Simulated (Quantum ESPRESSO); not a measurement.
Records of electronic-structure calculations.

```json
{"subject": "Iridium (Fm-3m): from the cell to the phonon bands", "lattice_ang": [[-1.9046, 0.0, 1.9046], [0.0, 1.9046, 1.9046], [-1.9046, 1.9046, 0.0]], "atoms": [["Ir", 0.0, 0.0, 0.0]], "method": "DFT LDA, scalar-relativistic, plane waves, PseudoDojo norm-conserving pseudopotentials", "program": "Quantum ESPRESSO 7.5", "settings_of_one_run": "cutoff 75 Ry, 16×16×16 k-mesh, Marzari-Vanderbilt occupations, smearing width 0.02 Ry, response threshold 1.00e-18, 4×4×4 q-mesh", "notes": "The database entry behind the starting cell differs from later determinations by our own check (0.1 to 0.3 % short, probably kX units). Spin-orbit coupling is left out, which can matter for the heavy elements here. In a metal the frequencies hang on the k mesh and the smearing, most of all near Kohn anomalies.", "results": {"space_group_after_relaxation": "Fm-3m", "volume_per_atom": "13.8 Å³", "q_mesh": "4×4×4", "lowest_mode_on_the_q_mesh_acoustic_ones_at_the_zone_centre_apart": "86.2 cm⁻¹", "zero_point_energy_per_atom": "27.3 meV", "heat_capacity_at_300_k": "23.9 J/(mol atoms K)", "vibrational_entropy_at_300_k": "35.0 J/(mol atoms K)", "imaginary_modes_on_the_q_mesh": "none"}}
```

Measured cost of this study's runs, whether or not they are used above (LDA, Ir, 1 atom), on shared hosts:

| program | run | k-mesh | cutoff | q-mesh | hardware | runs | wall time |
| --- | --- | --- | --- | --- | --- | --- | --- |
| Quantum ESPRESSO's pw.x | SCF | 8×8×8 | 75 Ry | – | 4 MPI ranks of Intel Xeon at 2.70GHz | 1 | 3.7 s |
| Quantum ESPRESSO's pw.x | cell relaxation | 16×16×16 | 90 Ry | – | 4 MPI ranks of Intel Xeon at 2.70GHz | 1 | 39 s |
| Quantum ESPRESSO's pw.x | SCF | 16×16×16 | 75 Ry | – | 4 MPI ranks of Intel Xeon at 2.70GHz | 1 | 9.3 s |
| Quantum ESPRESSO's ph.x | phonons by linear response | 16×16×16 | 75 Ry | 4×4×4 | 4 MPI ranks of Intel Xeon at 2.70GHz | 1 | 55 min |
| Quantum ESPRESSO's q2r.x | real-space force constants | 16×16×16 | 75 Ry | 4×4×4 | 1 thread of Intel Xeon at 2.70GHz | 1 | 0.77 s |
| Quantum ESPRESSO's matdyn.x | phonon dispersion | 16×16×16 | 75 Ry | 4×4×4 | 1 thread of Intel Xeon at 2.70GHz | 2 | 0.67 to 0.68 s each |
| Quantum ESPRESSO's matdyn.x | phonon density of states | 16×16×16 | 75 Ry | 4×4×4 | 1 thread of Intel Xeon at 2.70GHz | 1 | 5.8 s |

Each time is that of one step. Some steps read the files of earlier runs, which need not all be listed here.

[Host names and launcher messages were left out of these logs when they were recorded.]

[Logs are printed without paths, hosts, clocks, repeated set-up lines and the standing remarks that a program may print on its own settings, such as how far it seeks lower states.]

[Hosts, paths, dates, database ids (printed as entryN), source tags and the programs' standing remarks are cut or masked in the printed files.]
